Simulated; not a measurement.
**From LDA to G0W0: WSeS (2H monolayer)**

Aim: the quasiparticle gap of WSeS (2H monolayer), starting from LDA.

Program: an electronic-structure code. Level of theory: LDA, then G0W0 on it, plane waves, PAW. Results are calculated unless marked as measured.

**Experimental background.**

- Gap 1.84 eV: optical gap, neutral exciton emission from PL; photoluminescence; 300 K; monolayer (non-encapsulated monolayer on SiO2/Si) (“The Defects Genome of 2D Janus Transition Metal Dichalcogenides”, 2024, arxiv:2403.06165).

Most raw output is cut from this account.

### Step 1. The starting structure

The cell holds 3 atoms: 1 W, 1 S and 1 Se. Its edges and angles: a = 3.252 Å, b = 3.252 Å, c = 33.700 Å, α = 90.0°, β = 90.0°, γ = 120.0°. Vacuum lies along c.

The start is a generated structure, not a measured one. Spin-orbit coupling is left out unless a step names it. The Coulomb interaction is cut off across the vacuum.

### Step 2. Relaxation

A relaxation at this level of theory: leftover forces would pass straight into the levels.

This step: DFT, LDA, plane waves, PAW; PAW set soft_1.

File input.yaml:

```yaml
crystal:
  lattice:
    - [3.2525, 0.0, 0.0]
    - [-1.62625, 2.8167476258, 0.0]
    - [0.0, 0.0, 33.7]
  atoms:
    - { symbol: W, position: [0.3333333333, 0.6666666667, 0.5] }
    - { symbol: S, position: [0.6666666667, 0.3333333333, 0.5480712166] }
    - { symbol: Se, position: [0.6666666667, 0.3333333333, 0.4519287834] }
  periodic: [true, true, false]
kpoints:
  mp_grid: { grid: [9, 9, 1] }
hamiltonian:
  xc: lda
  pseudopotentials: { kind: paw, paw: { folder: soft_1 }, xc_functional: pbe }
scf:
  occupations: { method: fermi_dirac, width: 0.02 }
relax:
  f_tol: 0.01
  max_steps: 100
  cell: {}
```

Run with:

```bash
dft run input.yaml --threads 4 --pin off --max-ram 17510MiB --backend cpu --events-out ev --progress --plain --runs-dir out
```

Elapsed: 11 s, on 4 threads of Arm Neoverse V2, shared host; peak memory 0.54 GiB.

Step by step:

```
step  energy less that of the first step (eV)  largest force component (eV/Å)  volume (Å³)
   1                                   0.0000                          2.4848       308.74
   2                                  -0.1280                          1.5319       294.07
   3                                  -0.1661                          0.1828       296.15
   4                                  -0.1670                          0.0663       296.23
   5                                  -0.1671                          0.0030       296.13
  6*                                  -0.1665                          0.0030       296.13
```

Relaxation steps marked * repeat the geometry before them on a plane-wave basis chosen anew for their cell, so energy and pressure can jump there.

The run keeps the 6 symmetry operations that it works with, so distortions that break them were not tested.

```
cell as run  before  after  change
      a (Å)   3.252  3.185  -2.1 %
      b (Å)   3.252  3.185  -2.1 %
```

The atoms that moved most (Å, along periodic axes as changes of fractional coordinates times the final cell, across vacuum about the mean position):

```
atom     dx     dy      dz  length
  W1  0.000  0.000   0.057   0.057
  S2  0.000  0.000  -0.036   0.036
 Se3  0.000  0.000  -0.021   0.021
```

Final coordinates:

```xyz
3
Lattice="3.1854 0.0000 0.0000 -1.5927 2.7586 0.0000 0.0000 0.0000 33.7000" Properties=species:S:1:pos:R:3
W     0.0000    1.8391   16.9072
S     1.5927    0.9195   18.4342
Se    1.5927    0.9195   15.2087
```

### Step 3. The LDA band structure

Levels along a band path, at the cheap level, show where the edges lie and whether the meshes to come will hold them.

The cell differs from the one that the last finished run ended in (c 33.700 → 29.700 Å).

File input.yaml:

```yaml
crystal:
  lattice:
    - [3.1853897132, 0.0, 0.0]
    - [-1.5926948566, 2.7586284126, 0.0]
    - [0.0, 0.0, 29.7]
  atoms:
    - { symbol: W, position: [0.3333333333, 0.6666666667, 0.5028869864] }
    - { symbol: S, position: [0.6666666667, 0.3333333333, 0.5543018552] }
    - { symbol: Se, position: [0.6666666667, 0.3333333333, 0.4456981448] }
  periodic: [true, true, false]
kpoints:
  mp_grid: { grid: [9, 9, 1] }
  band_path:
    path:
      - [0, 0, 0]
      - [0.5, 0, 0]
      - [0.3333333333333, 0.3333333333333, 0]
      - [0, 0, 0]
    npoints: 10
hamiltonian:
  xc: lda
  pseudopotentials: { kind: paw, paw: { folder: soft_1 }, xc_functional: pbe }
scf:
  occupations: { method: fermi_dirac, width: 0.02 }
  n_extra_bands: 5
output:
  eigenvalues: true
  forces: true
  stress: true
  write_density: true
  write_potential: true
  elf: true
  volumetric_format: npy
```

Run time: 4.4 s. Hardware: 4 threads; peak memory 0.52 GiB.

Numbers from this step:

```
filled bands                    : 18
gap                             : 1.830 eV
valence top at                  : K
conduction bottom at            : k = (0.167, 0.167, 0.000)
least direct gap                : 1.883 eV
cell height                     : 29.7 Å
thickness between outer atoms   : 3.226 Å
ionisation potential (top face) : 6.026 eV
electron affinity (top face)    : 4.196 eV
```

The gap is indirect, with the least direct gap 0.05 eV higher.

Electronic bands along the path, in eV, zero at the top of the highest nominally filled band:

```
  point  band 15  band 16  band 17  band 18  band 19  band 20  band 21  band 22
      Γ    -2.32    -1.21    -1.21    -0.16     3.12     3.12     3.40     3.40
halfway    -2.59    -1.70    -1.55    -0.85     2.09     2.67     3.21     4.29
      M    -3.25    -2.16    -0.90    -0.87     2.86     3.13     3.96     4.82
halfway    -3.42    -2.69    -2.14    -0.35     2.53     3.45     3.75     4.67
      K    -3.78    -3.32    -2.33     0.00     1.88     3.10     3.99     5.58
halfway    -3.38    -2.05    -1.37    -0.70     1.83     2.73     3.03     4.63
      Γ    -2.32    -1.21    -1.21    -0.16     3.12     3.12     3.40     3.40
```

Valence density in the ca plane at fractional y = 0.333, with atoms of S and Se within 0.2 Å of it. It is the smooth field of the valence electrons, not physical close to the nuclei.

Ten steps, logarithmic in the rise over the least value, from '0' (0 e/Å³) to '9' (43 e/Å³), each cell a mean:
```
00000000000000000012221111122211000000000000
00000000000000000136742111122221000000000000
00000000000000000148962111121122100000000000
00000000000000000125642111122221000000000000
00000000000000000012221111112211000000000000
00000000000000000000111122111100000000000000
00000000000000000000001122110000000000000000
00000000000000000001111111111100000000000000
```
Columns run along c (16.0 Å, from fractional 0.20 to 0.74 of the cell), rows up along a (3.2 Å). Atoms in or near the plane, at fractional coordinates: S at (0.55, 0.67), Se at (0.45, 0.67).

Electrostatic potential energy in the ca plane at fractional y = 0.333, with atoms of S and Se within 0.2 Å of it. With pseudopotentials it is smooth inside the atoms' cores, unlike the true potential.

Ten even steps from '0' (-33 eV) to '9' (0 eV), each cell a mean:
```
99999999999999999853236777752258999999999999
99999999999999999636743788610005899999999999
99999999999999998638962788600003899999999999
99999999999999999735634777610005999999999999
99999999999999999863346766764368999999999999
99999999999999999988777533578889999999999999
99999999999999999998887422578999999999999999
99999999999999999987777644677889999999999999
```
Columns run along c (16.0 Å, from fractional 0.20 to 0.74 of the cell; values clipped at the 3rd and 97th percentile), rows up along a (3.2 Å). Atoms in or near the plane, at fractional coordinates: S at (0.55, 0.67), Se at (0.45, 0.67).

### Step 4. One-shot GW

Now the one-shot GW correction: screening in the RPA, then the self-energy of the levels asked for. This step takes PAW set soft_1 files.

This step: G0W0 on LDA, plane waves, PAW; PAW set soft_1.

input.yaml, the sections that differ from step 3:

```yaml
kpoints:
  mp_grid: { grid: [6, 6, 1] }
scf:
  occupations: { method: fixed }
  convergence: { dr2_threshold: 1.0e-10 }
gw:
  n_empty_bands: 241
  ecut_chi: 55.0
  qp_bands: [v2, c2]
  qp_kpoints: band_edges
  screening: { model: contour_deformation }
# crystal, hamiltonian: as in step 3
# output: removed
```

Elapsed: 53 s, on 4 threads; peak memory 1.9 GiB.

Numbers from this step:

* bands summed: 259
* plane waves in the screening matrix: 209
* q-points in the mesh: 36
* G0W0 gap on the mesh: 2.494 eV
* k of the valence top: 0.3333, 0.3333, 0
* k of the conduction bottom: 0.1667, 0.1667, 0
* starting gap on the mesh: 1.829 eV
* Z at the valence top: 0.7419
* Z at the conduction bottom: 0.7494
* least direct G0W0 gap on the computed points: 2.687 eV

The gap on the mesh goes from 1.83 eV to 2.49 eV, a correction of +0.66 eV. Between the two edge states, bare exchange in place of the xc potential would open the gap by 4.68 eV, and correlation takes back 4.01 eV.

Limits: finite bands, cutoff and mesh; coarse mesh for a sheet; no spin-orbit coupling. v1 is the top filled band, c1 the lowest empty one. Levels before and after the correction, in eV, zero at the valence-band top of each column:

```
           conduction bottom  valence top
Kohn-Sham               1.83         0.00
     G0W0               2.49         0.00
```

```
                        level  occupation  energy (eV)
Kohn-Sham  (0.167 0.167 0) v2           2       -1.373
Kohn-Sham  (0.167 0.167 0) v1           2       -0.699
Kohn-Sham  (0.167 0.167 0) c1           0        1.829
Kohn-Sham  (0.167 0.167 0) c2           0        2.730
Kohn-Sham  (0.333 0.333 0) v2           2       -2.336
Kohn-Sham  (0.333 0.333 0) v1           2        0.000
Kohn-Sham  (0.333 0.333 0) c1           0        1.882
Kohn-Sham  (0.333 0.333 0) c2           0        3.098
     G0W0  (0.167 0.167 0) v2           2       -1.669
     G0W0  (0.167 0.167 0) v1           2       -0.788
     G0W0  (0.167 0.167 0) c1           0        2.494
     G0W0  (0.167 0.167 0) c2           0        3.520
     G0W0  (0.333 0.333 0) v2           2       -2.651
     G0W0  (0.333 0.333 0) v1           2        0.000
     G0W0  (0.333 0.333 0) c1           0        2.687
     G0W0  (0.333 0.333 0) c2           0        3.826
```

How the two edges are built up, in eV (the quasiparticle level is the starting level plus Σx plus Σc less Vxc):

```
 run               edge  start      Σx     Σc     Vxc     Z     QP
G0W0        valence top  -5.67  -18.73   0.64  -18.31  0.74  -5.45
G0W0  conduction bottom  -3.84  -13.05  -3.38  -17.32  0.75  -2.95
```

### Step 5. Spin-orbit coupling

The many-body steps leave out spin-orbit coupling, so its effect is taken from a two-component run, with twice the bands.

This step: DFT, LDA with spin-orbit coupling, plane waves, PAW; PAW set soft_1.

File input.yaml:

```yaml
crystal:
  lattice:
    - [3.1853897132, 0.0, 0.0]
    - [-1.5926948566, 2.7586284126, 0.0]
    - [0.0, 0.0, 29.7]
  atoms:
    - { symbol: W, position: [0.3333333333, 0.6666666667, 0.5028869864] }
    - { symbol: S, position: [0.6666666667, 0.3333333333, 0.5543018552] }
    - { symbol: Se, position: [0.6666666667, 0.3333333333, 0.4456981448] }
  periodic: [true, true, false]
kpoints:
  mp_grid: { grid: [9, 9, 1] }
  band_path:
    path:
      - [0.0, 0.0, 0.0]
      - [0.5, 0.0, 0.0]
      - [0.3333333333, 0.3333333333, 0.0]
      - [0.1666666667, 0.1666666667, 0.0]
    npoints: 1
hamiltonian:
  xc: lda
  pseudopotentials: { kind: paw_fr, paw: { folder: soft_1 }, xc_functional: pbe }
scf:
  occupations: { method: fixed }
  n_extra_bands: 10
magnetization:
  noncollinear: true
  spin_orbit: true
output:
  eigenvalues: true
  forces: true
  stress: true
  write_density: true
  write_potential: true
  elf: true
  volumetric_format: npy
```

Run time: 17 s. Hardware: 4 threads; peak memory 1.3 GiB; 63 s of CPU time.

This step gave:

```yaml
gap: 1.507 eV
valence_top_at: K
conduction_bottom_at: k = (0.167, 0.167, 0.000)
least_direct_gap: 1.614 eV
cell_height: 29.7 Å
thickness_between_outer_atoms: 3.226 Å
ionisation_potential_top_face: 5.799 eV
electron_affinity_top_face: 4.292 eV
```

The gap stands −0.32 eV against LDA.

With spin-orbit coupling the LDA gap goes from 1.830 eV to 1.507 eV, a change of −0.323 eV, read at the same corners and edge points and on the mesh. Added to the G0W0 gap, 2.494 eV, it gives 2.171 eV.

### Step 6. Outcome

```yaml
lda_gap: 1.83 eV, indirect
g0w0_gap_on_the_mesh: 2.49 eV, from k = (0.333, 0.333, 0.000) to k = (0.167, 0.167, 0.000)
with_the_spin_orbit_change: 2.17 eV
gw_settings: 6×6×1 mesh, 241 empty bands, screening to 55 eV, PAW set soft_1 files
known_limits: not at the basis limit; coarse mesh for a sheet
```

G0W0 changes the gap by +0.66 eV, from 1.83 eV to 2.49 eV on the mesh: the valence edge shifts by +0.22 eV and the conduction edge by +0.89 eV on the run's own scale; in a sheet such absolute shifts are far from their band limit. Z is 0.74 and 0.75 at the edges, as usual for well-defined quasiparticles. The GW step took 53 s, about 12 times the 4.4 s of the LDA step. The run is at finite bands, cutoff and mesh; with a second rung (115 bands and 30 eV gave 2.43 eV, 259 bands and 55 eV 2.49 eV), a line in one over the bands estimates the limit at 2.55 eV on this mesh. Against experiment, by G0W0@LDA with the spin-orbit change: the direct gap of 2.42 eV lies +0.58 eV from the measured 1.84 eV (exciton, 300 K, 2024). An exciton line or allowed optical edge lies below the quasiparticle gap by the binding energy; a forbidden edge can push the onset above it. The computed sheet is free-standing; a substrate or cover screens it further and lowers both gap and binding, while the exciton line moves little. The step to the limit would move the fundamental gap by +0.05 eV. The calculation has static nuclei and no excitons; a measured gap holds zero-point and thermal motion, which mostly lowers it. The mesh in the plane is coarse for a sheet; gap and any exciton binding can still move on denser ones.

[Paths, hosts, dates, memory and timing lines, banners, echoed tables and standing remarks are left out of the program output.]

[Logs are printed without paths, hosts, clocks, repeated set-up lines and the standing remarks that a program may print on its own settings, such as how far it seeks lower states.]

[Runs of the session that timed out or met a known fault of the program may be left out.]

[Cells called generated may have been cut or substituted from an entry of the Crystallography Open Database or the Materials Project.]

[Hosts, paths, dates, database ids (printed as entryN), source tags and the programs' standing remarks are cut or masked in the printed files.]
